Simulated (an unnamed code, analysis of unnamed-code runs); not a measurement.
# SrAl2S4 (Cccm), nudged elastic band: V_S hop (3.3 Å) (q = 0), part 2 of 3

Aim: the barrier of one jump in SrAl2S4 (Cccm) at charge 0: V_S hop (3.3 Å). The model is a cell of 56 host atoms with 1 S taken out; S is the atom that moves.

unnamed code; plane-wave PAW DFT, PBEsol; nudged elastic band between two relaxed defect structures.

So far: Starting point; Relaxation of the start point, charge 0; Relaxation of the end point, charge 0.

### Step 4. Nudged elastic band, charge 0

5 movable images are laid between the ends on a pair-potential path, which keeps atoms from colliding in the first guess. Each image feels the true force across the path and a spring force along it. The highest image is set to climb to the top of the path.

This step: plane-wave PAW DFT, PBEsol; nudged elastic band between two relaxed defect structures.

File q0.neb/input.yaml:

```yaml
crystal:
  lattice:
    - [0.0, 10.36681709, 10.41477452]
    - [5.91708563, 0.0, 10.41477452]
    - [5.91708563, 10.36681709, 0.0]
  atoms:
    - { symbol: Sr, position: [0.37446077, 0.87235386, 0.1267836] }
    - { symbol: Sr, position: [0.37277963, 0.88082491, 0.62611919] }
    - { symbol: Sr, position: [0.87405831, 0.37550315, 0.12516149] }
    - { symbol: Sr, position: [0.87533796, 0.37365365, 0.62540612] }
    - { symbol: Sr, position: [0.12803774, 0.62533852, 0.37362034] }
    - { symbol: Sr, position: [0.11949126, 0.62700644, 0.8797203] }
    - { symbol: Sr, position: [0.62472669, 0.12604062, 0.37438612] }
    - { symbol: Sr, position: [0.62634802, 0.12473489, 0.87443373] }
    - { symbol: Al, position: [0.11976616, 0.88006026, 0.11473449] }
    - { symbol: Al, position: [0.13181389, 0.86772957, 0.61144293] }
    - { symbol: Al, position: [0.61388311, 0.38652766, 0.12734486] }
    - { symbol: Al, position: [0.62139913, 0.37849495, 0.61645791] }
    - { symbol: Al, position: [0.36631247, 0.63433681, 0.40347011] }
    - { symbol: Al, position: [0.38297973, 0.61733775, 0.8750865] }
    - { symbol: Al, position: [0.88433723, 0.1159774, 0.37744529] }
    - { symbol: Al, position: [0.88300471, 0.11693941, 0.87914869] }
    - { symbol: Al, position: [0.36935825, 0.1307467, 0.3694715] }
    - { symbol: Al, position: [0.37104143, 0.12944265, 0.86804298] }
    - { symbol: Al, position: [0.87087839, 0.62935866, 0.36805735] }
    - { symbol: Al, position: [0.86956442, 0.631196, 0.8693338] }
    - { symbol: Al, position: [0.13104459, 0.36844798, 0.13128392] }
    - { symbol: Al, position: [0.12978919, 0.37068481, 0.63231245] }
    - { symbol: Al, position: [0.62929333, 0.86961723, 0.13295132] }
    - { symbol: Al, position: [0.63151142, 0.8688406, 0.63067945] }
    - { symbol: S, position: [0.32509078, 0.67491789, 0.08542498] }
    - { symbol: S, position: [0.82284717, 0.17724114, 0.09097392] }
    - { symbol: S, position: [0.82447009, 0.17553022, 0.58987168] }
    - { symbol: S, position: [0.16851158, 0.83166831, 0.40510396] }
    - { symbol: S, position: [0.17886925, 0.82128581, 0.90124654] }
    - { symbol: S, position: [0.67829151, 0.32188255, 0.4065565] }
    - { symbol: S, position: [0.67492413, 0.32522626, 0.91312341] }
    - { symbol: S, position: [0.34239839, 0.15772235, 0.07296003] }
    - { symbol: S, position: [0.34126041, 0.1595567, 0.57404115] }
    - { symbol: S, position: [0.84083222, 0.6588496, 0.07471999] }
    - { symbol: S, position: [0.84267243, 0.65791042, 0.57252644] }
    - { symbol: S, position: [0.15845933, 0.34179982, 0.42765141] }
    - { symbol: S, position: [0.15935421, 0.340404, 0.92652311] }
    - { symbol: S, position: [0.65946458, 0.8406384, 0.42624231] }
    - { symbol: S, position: [0.6581386, 0.84153017, 0.92795768] }
    - { symbol: S, position: [0.41641411, 0.91758145, 0.3352819] }
    - { symbol: S, position: [0.41823822, 0.91692232, 0.83188954] }
    - { symbol: S, position: [0.9180225, 0.41672409, 0.33256731] }
    - { symbol: S, position: [0.91579684, 0.41946684, 0.83345266] }
    - { symbol: S, position: [0.08378314, 0.08110869, 0.16254687] }
    - { symbol: S, position: [0.08668965, 0.07606655, 0.66489776] }
    - { symbol: S, position: [0.57560187, 0.58718729, 0.18105335] }
    - { symbol: S, position: [0.58225389, 0.5828081, 0.66098414] }
    - { symbol: S, position: [0.08403995, 0.58111892, 0.16661554] }
    - { symbol: S, position: [0.08358019, 0.58253954, 0.66874902] }
    - { symbol: S, position: [0.58276541, 0.08205913, 0.16729423] }
    - { symbol: S, position: [0.58432213, 0.08116393, 0.66670695] }
    - { symbol: S, position: [0.41285566, 0.42545404, 0.34386429] }
    - { symbol: S, position: [0.41692603, 0.4182155, 0.8267167] }
    - { symbol: S, position: [0.9185839, 0.91667387, 0.32836565] }
    - { symbol: S, position: [0.92331796, 0.91333136, 0.8291816] }
basis:
  ecutwfc: 420
  xc_grid: 2
hamiltonian:
  xc: pbesol
kpoints:
  mp_grid: { grid: [1, 1, 1], shift: [0.25, 0.25, 0.25] }
scf:
  occupations: { method: fixed }
  max_iter: 120
output:
  forces: true
neb:
  images: 5
  f_tol: 0.04
  climbing: true
  initial_path: idpp
  max_iterations: 45
  order_check: false
  final_atoms:
    - { symbol: Sr, position: [0.37255431, 0.8741387, 0.12725994] }
    - { symbol: Sr, position: [0.38071566, 0.87304619, 0.62147777] }
[... 3 atom lines left out ...]
    - { symbol: Sr, position: [0.12744551, 0.61912959, 0.8750857] }
[... 2 atom lines left out ...]
    - { symbol: Al, position: [0.13413092, 0.86555645, 0.09700288] }
    - { symbol: Al, position: [0.11712248, 0.88282673, 0.62566724] }
[... 2 atom lines left out ...]
    - { symbol: Al, position: [0.38059241, 0.61966777, 0.38630025] }
    - { symbol: Al, position: [0.36898808, 0.63170827, 0.88933891] }
[... 1 atom line left out ...]
    - { symbol: Al, position: [0.87887753, 0.12144584, 0.8843415] }
[... 12 atom lines left out ...]
    - { symbol: S, position: [0.32104351, 0.67900611, 0.59994589] }
[... 15 atom lines left out ...]
    - { symbol: S, position: [0.08319595, 0.08194151, 0.67393978] }
[... 1 atom line left out ...]
    - { symbol: S, position: [0.57719222, 0.58634337, 0.67165688] }
[... 5 atom lines left out ...]
    - { symbol: S, position: [0.41395266, 0.42352868, 0.83597255] }
[... 1 atom line left out ...]
    - { symbol: S, position: [0.91788151, 0.91727075, 0.83974864] }
```

Command:

```bash
dft run input.yaml --threads 4 --pin off --max-ram 7536MiB --backend cpu --events-out ev --progress --plain --runs-dir out
```

Numbers of over 12 decimals in the logs are rounded to 6 here.

Log:

```text
[...]
Warning: neb: disabling space-group detection — the band's intermediate images generally break the endpoint symmetry, so the full k-mesh is solved, and no spatial operation symmetrises the density, except that a semilocal band can use its path's symmetry [...]
[...]
parallel-image band execution: 3 concurrent image workers
NEB image 0
Crystal: 55 atoms, lattice volume = 1277.713 Å³
Basis set: ecut = 420 eV, 24919 PW (Γ), exchange–correlation on 200×162×160 points (8 copies of the dense FFT grid, shifted against one another)
Bands: 212, of which v1, the nominal top of the filled ones, is band 157 counted from 1 (156 counted from 0)
Symmetry: 1 space group operations
k-points: 1
[...]
SCF iter   1: F=—  HF=-63841.391306 eV  |F-HF|=—  |Δ(HF+E_count)|=         —  Δρ=3.78e-3  dr2=3.10e-1  ethr=1.77e-3  ⟨swp⟩=8.0  Hψ=840  notcnv=0  defer=51
[...]
SCF iter   8: F=-63841.307439 eV  HF=-63841.307439 eV  |F-HF|=2.99e-8  |Δ(HF+E_count)|=   6.46e-7  Δρ=1.07e-6  dr2=4.11e-8  ethr=3.18e-11  ⟨swp⟩=5.0  Hψ=742  notcnv=0
SCF 1 converged in 8 iterations: F = -63841.307439 eV  dr2 = 4.11e-8
[...]
NSCF: frozen V_eff on 1 k-points
NEB image 6
SCF iter   1: F=—  HF=-63841.373555 eV  |F-HF|=—  |Δ(HF+E_count)|=         —  Δρ=3.75e-3  dr2=3.02e-1  ethr=1.77e-3  ⟨swp⟩=8.0  Hψ=755  notcnv=0  defer=51
[...]
SCF iter   8: F=-63841.307653 eV  HF=-63841.307653 eV  |F-HF|=2.56e-8  |Δ(HF+E_count)|=   4.70e-7  Δρ=1.18e-6  dr2=5.10e-8  ethr=3.18e-11  ⟨swp⟩=5.0  Hψ=741  notcnv=0
SCF 2 converged in 8 iterations: F = -63841.307653 eV  dr2 = 5.10e-8
[...]
NEB end point (image 0): max|allowed force component| = 1.538e-2 eV/Å (the criterion of neb.relax_end_points is 1.000e-2)
NEB end point (image 6): max|allowed force component| = 5.609e-3 eV/Å (the criterion of neb.relax_end_points is 1.000e-2)
NEB image 1
SCF iter   1: F=—  HF=-63840.487503 eV  |F-HF|=—  |Δ(HF+E_count)|=         —  Δρ=3.74e-3  dr2=3.00e-1  ethr=1.77e-3  ⟨swp⟩=6.0  Hψ=970  notcnv=0  defer=53
[...]
SCF iter   8: F=-63840.422938 eV  HF=-63840.422938 eV  |F-HF|=3.87e-8  |Δ(HF+E_count)|=   4.72e-7  Δρ=1.18e-6  dr2=5.20e-8  ethr=3.18e-11  ⟨swp⟩=5.0  Hψ=742  notcnv=0
SCF 3 converged in 8 iterations: F = -63840.422938 eV  dr2 = 5.20e-8
NEB image 2
SCF iter   1: F=—  HF=-63839.002854 eV  |F-HF|=—  |Δ(HF+E_count)|=         —  Δρ=3.79e-3  dr2=3.43e-1  ethr=1.77e-3  ⟨swp⟩=6.0  Hψ=737  notcnv=0  defer=52
[...]
SCF iter   9: F=-63838.921729 eV  HF=-63838.921729 eV  |F-HF|=2.73e-8  |Δ(HF+E_count)|=   2.83e-7  Δρ=7.80e-7  dr2=2.14e-8  ethr=3.18e-11  ⟨swp⟩=5.0  Hψ=680  notcnv=0
SCF 4 converged in 9 iterations: F = -63838.921729 eV  dr2 = 2.14e-8
NEB image 3
SCF iter   1: F=—  HF=-63838.264886 eV  |F-HF|=—  |Δ(HF+E_count)|=         —  Δρ=3.93e-3  dr2=3.42e-1  ethr=1.77e-3  ⟨swp⟩=6.0  Hψ=738  notcnv=0  defer=52
[...]
SCF iter   9: F=-63838.184377 eV  HF=-63838.184377 eV  |F-HF|=4.36e-8  |Δ(HF+E_count)|=   3.47e-7  Δρ=8.71e-7  dr2=2.59e-8  ethr=3.18e-11  ⟨swp⟩=5.0  Hψ=742  notcnv=0
SCF 5 converged in 9 iterations: F = -63838.184377 eV  dr2 = 2.59e-8
NEB image 4
SCF iter   1: F=—  HF=-63838.905278 eV  |F-HF|=—  |Δ(HF+E_count)|=         —  Δρ=3.78e-3  dr2=3.36e-1  ethr=1.77e-3  ⟨swp⟩=6.0  Hψ=738  notcnv=0  defer=53
[...]
SCF iter   9: F=-63838.825792 eV  HF=-63838.825792 eV  |F-HF|=3.20e-8  |Δ(HF+E_count)|=   3.15e-7  Δρ=8.12e-7  dr2=2.24e-8  ethr=3.18e-11  ⟨swp⟩=5.0  Hψ=680  notcnv=0
SCF 6 converged in 9 iterations: F = -63838.825792 eV  dr2 = 2.24e-8
NEB image 5
SCF iter   1: F=—  HF=-63840.414515 eV  |F-HF|=—  |Δ(HF+E_count)|=         —  Δρ=3.74e-3  dr2=3.01e-1  ethr=1.77e-3  ⟨swp⟩=6.0  Hψ=752  notcnv=0  defer=52
[...]
SCF iter   8: F=-63840.347683 eV  HF=-63840.347683 eV  |F-HF|=3.85e-8  |Δ(HF+E_count)|=   4.74e-7  Δρ=1.22e-6  dr2=5.45e-8  ethr=3.18e-11  ⟨swp⟩=5.0  Hψ=742  notcnv=0
SCF 7 converged in 8 iterations: F = -63840.347683 eV  dr2 = 5.45e-8
NEB iter   1: max|band force component| = 2.537e0 eV/Å  barrier→ = 3.1231 eV  barrier← = 3.1233 eV  Δτ_max = 0.2000 Å  (59 SCF iters)
NEB image 1
[...]
iter 1 solved again at ethr=1.13e-4 eV; its pass at ethr=3.10e-3 eV (dr2=3.54e-1 eV) is discarded
[...]
SCF iter   8: F=-63840.971098 eV  HF=-63840.971098 eV  |F-HF|=4.58e-8  |Δ(HF+E_count)|=   4.34e-7  Δρ=1.23e-6  dr2=4.20e-8  ethr=3.18e-11  ⟨swp⟩=5.0  Hψ=680  notcnv=0
SCF 8 converged in 8 iterations: F = -63840.971098 eV  dr2 = 4.20e-8
NEB image 2
[...]
SCF iter   9: F=-63839.581339 eV  HF=-63839.581339 eV  |F-HF|=8.75e-9  |Δ(HF+E_count)|=   1.19e-7  Δρ=7.29e-7  dr2=1.72e-8  ethr=3.18e-11  ⟨swp⟩=5.0  Hψ=626  notcnv=0
SCF 9 converged in 9 iterations: F = -63839.581339 eV  dr2 = 1.72e-8
NEB image 3
[...]
SCF iter   9: F=-63838.653682 eV  HF=-63838.653682 eV  |F-HF|=3.63e-8  |Δ(HF+E_count)|=   3.75e-7  Δρ=1.02e-6  dr2=3.17e-8  ethr=3.18e-11  ⟨swp⟩=5.0  Hψ=687  notcnv=0
SCF 10 converged in 9 iterations: F = -63838.653682 eV  dr2 = 3.17e-8
NEB image 4
[...]
SCF iter   9: F=-63839.482914 eV  HF=-63839.482914 eV  |F-HF|=1.60e-8  |Δ(HF+E_count)|=   1.65e-7  Δρ=8.26e-7  dr2=1.83e-8  ethr=3.18e-11  ⟨swp⟩=5.0  Hψ=680  notcnv=0
SCF 11 converged in 9 iterations: F = -63839.482914 eV  dr2 = 1.83e-8
NEB image 5
[...]
SCF iter   8: F=-63840.926381 eV  HF=-63840.926381 eV  |F-HF|=3.65e-8  |Δ(HF+E_count)|=   5.08e-7  Δρ=1.24e-6  dr2=4.22e-8  ethr=3.18e-11  ⟨swp⟩=5.0  Hψ=688  notcnv=0
SCF 12 converged in 8 iterations: F = -63840.926381 eV  dr2 = 4.22e-8
NEB iter   2: max|band force component| = 9.157e-1 eV/Å  barrier→ = 2.6538 eV  barrier← = 2.6540 eV  Δτ_max = 0.1343 Å  (43 SCF iters)
NEB image 1
[...]
SCF iter   7: F=-63841.005722 eV  HF=-63841.005722 eV  |F-HF|=4.60e-8  |Δ(HF+E_count)|=   4.15e-7  Δρ=1.46e-6  dr2=5.87e-8  ethr=3.18e-11  ⟨swp⟩=5.0  Hψ=766  notcnv=0
SCF 13 converged in 7 iterations: F = -63841.005722 eV  dr2 = 5.87e-8
NEB image 2
[...]
SCF iter   8: F=-63839.727289 eV  HF=-63839.727289 eV  |F-HF|=8.48e-9  |Δ(HF+E_count)|=   1.11e-7  Δρ=7.33e-7  dr2=2.01e-8  ethr=3.18e-11  ⟨swp⟩=5.0  Hψ=679  notcnv=0
SCF 14 converged in 8 iterations: F = -63839.727289 eV  dr2 = 2.01e-8
NEB image 3
[...]
SCF iter   8: F=-63838.889484 eV  HF=-63838.889484 eV  |F-HF|=5.28e-8  |Δ(HF+E_count)|=   6.08e-7  Δρ=1.66e-6  dr2=7.95e-8  ethr=3.18e-11  ⟨swp⟩=5.0  Hψ=740  notcnv=0
[...]
NEB iter   6: max|band force component| = 4.799e-2 eV/Å  barrier→ = 2.3353 eV  barrier← = 2.3355 eV  CI = image 3  Δτ_max = 0.0287 Å  (28 SCF iters)
[...]
NEB iter   7: max|band force component| = 4.147e-2 eV/Å  barrier→ = 2.3346 eV  barrier← = 2.3348 eV  CI = image 3  Δτ_max = 0.0058 Å  (31 SCF iters)
NEB image 1
[...]
SCF iter   4: F=-63840.948451 eV  HF=-63840.948451 eV  |F-HF|=9.52e-9  |Δ(HF+E_count)|=   1.60e-7  Δρ=2.37e-6  dr2=9.72e-8  ethr=3.18e-11  ⟨swp⟩=4.0  Hψ=795  notcnv=0
SCF 38 converged in 4 iterations: F = -63840.948451 eV  dr2 = 9.72e-8
NEB image 2
[...]
SCF iter   5: F=-63839.706643 eV  HF=-63839.706643 eV  |F-HF|=1.70e-9  |Δ(HF+E_count)|=   3.33e-8  Δρ=1.08e-6  dr2=2.35e-8  ethr=3.18e-11  ⟨swp⟩=5.0  Hψ=676  notcnv=0
SCF 39 converged in 5 iterations: F = -63839.706643 eV  dr2 = 2.35e-8
NEB image 3
[...]
SCF iter   6: F=-63838.973533 eV  HF=-63838.973533 eV  |F-HF|=2.61e-9  |Δ(HF+E_count)|=   3.05e-8  Δρ=1.09e-6  dr2=2.11e-8  ethr=3.18e-11  ⟨swp⟩=5.0  Hψ=640  notcnv=0
SCF 40 converged in 6 iterations: F = -63838.973533 eV  dr2 = 2.11e-8
NEB image 4
[...]
SCF iter   5: F=-63839.704048 eV  HF=-63839.704048 eV  |F-HF|=2.04e-10  |Δ(HF+E_count)|=   2.01e-8  Δρ=1.15e-6  dr2=2.43e-8  ethr=3.18e-11  ⟨swp⟩=5.0  Hψ=633  notcnv=0
SCF 41 converged in 5 iterations: F = -63839.704048 eV  dr2 = 2.43e-8
NEB image 5
[...]
SCF iter   4: F=-63840.943556 eV  HF=-63840.943556 eV  |F-HF|=9.70e-9  |Δ(HF+E_count)|=   1.43e-7  Δρ=2.28e-6  dr2=8.58e-8  ethr=3.18e-11  ⟨swp⟩=4.0  Hψ=775  notcnv=0
SCF 42 converged in 4 iterations: F = -63840.943556 eV  dr2 = 8.58e-8
NEB image 1
[...]
NEB image 2
[...]
NEB image 4
[...]
NEB image 5
[...]
NEB image 3
[...]
the band table was solved once a step of the walk had ended and its energy, with any forces and stress, was formed, with the checks that follow a solve (1205 applications of the Hamiltonian). They found nothing against the state; [...]
NEB iter   8: max|band force component| = 8.347e-3 eV/Å  barrier→ = 2.3339 eV  barrier← = 2.3341 eV  CI = image 3  Δτ_max = 0.0000 Å  (24 SCF iters)
SCF converged after 6 iterations
Free energy (F): -63838.973533 eV
[...]
Internal energy: -63838.973533 eV  (E = F + TS)
E sigma→0 (E₀):  -63838.973533 eV
Fermi energy:    5.779576 eV
[...]
--- Forces (eV/Å), atoms counted from 1 ---
  atom   1  Sr     0.00089315    -0.00150031     0.00550555
  atom   2  Sr    -0.00086398     0.00047851    -0.00495483
  [... 3 atoms left out ...]
  atom   6  Sr    -0.00141708     0.00033293     0.00497446
  [... 3 atoms left out ...]
  atom  10  Al     0.00587228     0.00062669     0.00017066
  [... 2 atoms left out ...]
  atom  13  Al    -0.00008587    -0.00260753     0.00002140
  atom  14  Al    -0.00379574     0.00153520     0.00003010
  [... 14 atoms left out ...]
  atom  29  S      0.00186480    -0.00047905     0.00017509
  [... 15 atoms left out ...]
  atom  45  S     -0.00020005    -0.00013864     0.00560138
  [... 1 atom left out ...]
  atom  47  S      0.00077438    -0.00122519     0.00366360
  [... 5 atoms left out ...]
  atom  53  S      0.00107938    -0.00109239    -0.00399740
  [... 1 atom left out ...]
  atom  55  S     -0.00033554    -0.00014473    -0.00604263
  max |Σ_I F_I| component: 1.57e-5 eV/Å
--- Band table (eV) ---
[...]
this run last wrote the band of iteration 8 to <dir>
--- NEB band (7 images, 8 band iterations, 294 SCF iterations) ---
  forward barrier  = 2.333906 eV
  backward barrier = 2.334120 eV
  climbing image's point = of an order that was not read
  energies are F+E_penalty+E_count in eV, relative to image 0
  image     s (Å)  Δ vs image 0  max|band force component| (eV/Å)
      0    0.0000      0.000000                                 —
      1    0.6087      0.358988                          8.212e-3
      2    1.2171      1.600796                          8.347e-3
  *   3    1.8255      2.333906                          6.048e-3
      4    2.4314      1.603392                          6.919e-3
      5    3.0374      0.363883                          6.933e-3
      6    3.6435     -0.000214                                 —
  climbing-image geometry (image 3):
  cell:  # Å, volume = 1277.7125 Å³
    - [0.0, 10.36681709, 10.41477452]
    - [5.91708563, 0.0, 10.41477452]
    - [5.91708563, 10.36681709, 0.0]
  atoms:
    - { symbol: Sr, position: [0.371596, 0.871320, 0.128908] }
    - { symbol: Sr, position: [0.386042, 0.885656, 0.614324] }
    - { symbol: Sr, position: [0.873971, 0.373676, 0.126685] }
    - { symbol: Sr, position: [0.874105, 0.373870, 0.626553] }
    - { symbol: Sr, position: [0.128958, 0.628378, 0.371879] }
    - { symbol: Sr, position: [0.114238, 0.614318, 0.886622] }
    - { symbol: Sr, position: [0.626333, 0.126248, 0.374230] }
    - { symbol: Sr, position: [0.626304, 0.125993, 0.874300] }
    - { symbol: Al, position: [0.125629, 0.874148, 0.103905] }
    - { symbol: Al, position: [0.131225, 0.868474, 0.633923] }
    - { symbol: Al, position: [0.616070, 0.384179, 0.125779] }
    - { symbol: Al, position: [0.620491, 0.379628, 0.620478] }
    - { symbol: Al, position: [0.374746, 0.625704, 0.397089] }
    - { symbol: Al, position: [0.369264, 0.631288, 0.866718] }
    - { symbol: Al, position: [0.884356, 0.115645, 0.375048] }
    - { symbol: Al, position: [0.879963, 0.120168, 0.880379] }
    - { symbol: Al, position: [0.368764, 0.134644, 0.367840] }
    - { symbol: Al, position: [0.372982, 0.126732, 0.868789] }
    - { symbol: Al, position: [0.873582, 0.627629, 0.368060] }
    - { symbol: Al, position: [0.865760, 0.631596, 0.871022] }
    - { symbol: Al, position: [0.131661, 0.365203, 0.132957] }
    - { symbol: Al, position: [0.127431, 0.373130, 0.632056] }
    - { symbol: Al, position: [0.626818, 0.872200, 0.132765] }
    - { symbol: Al, position: [0.634664, 0.868213, 0.629825] }
    - { symbol: S, position: [0.328212, 0.671976, 0.078511] }
    - { symbol: S, position: [0.823819, 0.176202, 0.091747] }
    - { symbol: S, position: [0.827331, 0.172744, 0.586619] }
    - { symbol: S, position: [0.172217, 0.827855, 0.422151] }
    - { symbol: S, position: [0.250362, 0.749761, 0.750271] }
    - { symbol: S, position: [0.676599, 0.323607, 0.409124] }
    - { symbol: S, position: [0.673142, 0.327047, 0.914178] }
    - { symbol: S, position: [0.342848, 0.155167, 0.074388] }
    - { symbol: S, position: [0.341762, 0.165757, 0.571317] }
    - { symbol: S, position: [0.834574, 0.658347, 0.078751] }
    - { symbol: S, position: [0.845084, 0.657540, 0.572015] }
    - { symbol: S, position: [0.157572, 0.344681, 0.426452] }
    - { symbol: S, position: [0.158660, 0.334099, 0.929490] }
    - { symbol: S, position: [0.665809, 0.841493, 0.422115] }
    - { symbol: S, position: [0.655351, 0.842274, 0.928793] }
    - { symbol: S, position: [0.413736, 0.921965, 0.335477] }
    - { symbol: S, position: [0.421175, 0.914608, 0.830068] }
    - { symbol: S, position: [0.917281, 0.416929, 0.333999] }
    - { symbol: S, position: [0.915574, 0.418504, 0.833588] }
    - { symbol: S, position: [0.085933, 0.077203, 0.158535] }
    - { symbol: S, position: [0.081615, 0.084660, 0.668151] }
    - { symbol: S, position: [0.578243, 0.585318, 0.178528] }
    - { symbol: S, position: [0.585686, 0.581141, 0.664999] }
    - { symbol: S, position: [0.086666, 0.577891, 0.165347] }
    - { symbol: S, position: [0.079234, 0.585245, 0.670788] }
    - { symbol: S, position: [0.583163, 0.082872, 0.166821] }
    - { symbol: S, position: [0.584859, 0.081299, 0.667249] }
    - { symbol: S, position: [0.414475, 0.422634, 0.342237] }
    - { symbol: S, position: [0.418870, 0.415064, 0.832679] }
    - { symbol: S, position: [0.922193, 0.914483, 0.322316] }
    - { symbol: S, position: [0.914838, 0.918636, 0.835787] }
```

Wall time 19 min (4 threads of Arm Neoverse N1, shared host); peak memory 4.7 GiB; 49 min of CPU time.

The path, image by image:

```tsv
image	path (Å)	energy (eV)	S29: x, y, z (Å)
0	0.000	0.0000	10.192, 11.197, 10.416
1	0.609	0.3590	9.843, 10.979, 10.417
2	1.217	1.6008	9.351, 10.679, 10.417
3	1.826	2.3339	8.876, 10.373, 10.416
4	2.431	1.6034	8.403, 10.069, 10.415
5	3.037	0.3639	7.914, 9.770, 10.415
6	3.643	-0.0002	7.568, 9.548, 10.415
```

Numbers from this step:

| Quantity | Value |
| --- | --- |
| free energy | -63838.9735 eV |
| barrier forward | 2.334 eV |
| barrier backward | 2.334 eV |
| end less start | -2.14e-4 eV |
| hop length | 3.100 Å |

Track of the atom that was set to move:

```tsv
image	x (Å)	y (Å)	z (Å)	nearest neighbour	distance (Å)
0	10.19	11.2	10.42	Al	2.271
1	9.843	10.98	10.42	Al	2.255
2	9.351	10.68	10.42	Al	2.255
3	8.876	10.37	10.42	Al	2.44
4	8.403	10.07	10.41	Al	2.255
5	7.914	9.77	10.41	Al	2.255
6	7.568	9.548	10.41	Al	2.272
```

The band met its tolerance of 0.04 eV/Å after 8 iterations, with image 3 on top (the start counts as 0). S29, which moves farthest between the ends, has 2 Al at 2.27 to 2.29 Å nearest at the start and 2 Al at 2.44 Å at the top.

(Continued in part 3 of 3.)

[Logs are printed without paths, hosts, clocks, repeated set-up lines and the standing remarks that a program may print on its own settings, such as how far it seeks lower states.]

[Hosts, paths, dates, database ids (printed as entryN), source tags and the programs' standing remarks are cut or masked in the printed files.]
